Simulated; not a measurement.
The system is Fe3Ge, space group P6_3/mmc.

It takes space group P6_3/mmc (No. 194, hexagonal). Conventional cell: a = 5.169 Å, b = 5.169 Å, c = 4.222 Å, α = 90.00°, β = 90.00°, γ = 120.00°. Nearest to Fe lie 8 Fe at 2.50 to 2.67 Å and 4 Ge at 2.58 to 2.61 Å. Ge has 12 Fe at 2.58 to 2.61 Å nearest. Farther neighbours are not listed.

```yaml
crystal:
  lattice:
    - [5.16900, 0.00000, 0.00000]
    - [-2.58450, 4.47649, 0.00000]
    - [0.00000, 0.00000, 4.22200]
  atoms:
    - { symbol: Fe, position: [0.83900, 0.67800, 0.25000] }
    - { symbol: Fe, position: [0.16100, 0.83900, 0.75000] }
    - { symbol: Fe, position: [0.32200, 0.16100, 0.25000] }
    - { symbol: Fe, position: [0.16100, 0.32200, 0.75000] }
    - { symbol: Fe, position: [0.83900, 0.16100, 0.25000] }
    - { symbol: Fe, position: [0.67800, 0.83900, 0.75000] }
    - { symbol: Ge, position: [0.33333, 0.66667, 0.25000] }
    - { symbol: Ge, position: [0.66667, 0.33333, 0.75000] }
```

Method: PBEsol; plane-wave spin-polarised DFT, collinear, default PAW files, self-consistent single point. Run with cutoff 420 eV, 8×8×8 k-mesh, Fermi-Dirac occupations, smearing width 0.1 eV, search for lower states off, initial order ferro ++++++, supercell matrix ([1, 0, 0], [0, 1, 0], [0, 0, 1]), start orbitals atoms, PAW set soft 2, starting moments 2.8 2.8 2.8 2.8 2.8 2.8 0 0 μB. The run is spin-polarised. Functional: PBEsol. The cell is a database entry; whether it is the phase that this substance takes at low temperature was not checked, so the results belong to this structure alone. The program's own search for lower states was off in the run that this rests on.

Question: What does the calculation give for the site moment?

The site moments add up to 12.87 μB, near the cell's 12.83 μB; the space between the atoms is polarised against them. Symmetry leaves 2 kinds of site among the 8 atoms, and equivalent atoms carry values of equal size. Of the site moment by atom, the largest in size is 2.18 μB, on Fe1.

Site moment by atom:

```csv
atom,site moment (μB)
Fe1,2.18
Fe2,2.18
Fe3,2.18
Fe4,2.18
Fe5,2.18
Fe6,2.18
Ge7,-0.11
Ge8,-0.11
```

The run (SCF, PBEsol, spin-polarised, Fe3Ge, 8 atoms, k-mesh 8×8×8, cutoff 420 eV) took 24 s on 4 threads of Arm Neoverse V1, shared host.

[Logs and program files are shortened in this print: banners, set-up blocks, solver, clock and traceback lines can be left out without a mark of their own.]

[Logs are printed without paths, hosts, clocks, repeated set-up lines and the standing remarks that a program may print on its own settings, such as how far it seeks lower states.]

[Hosts, paths, dates, database ids (printed as entryN), source tags and the programs' standing remarks are cut or masked in the printed files.]

[Where a cell is said to come from a database of computed structures, the database is the Materials Project.]
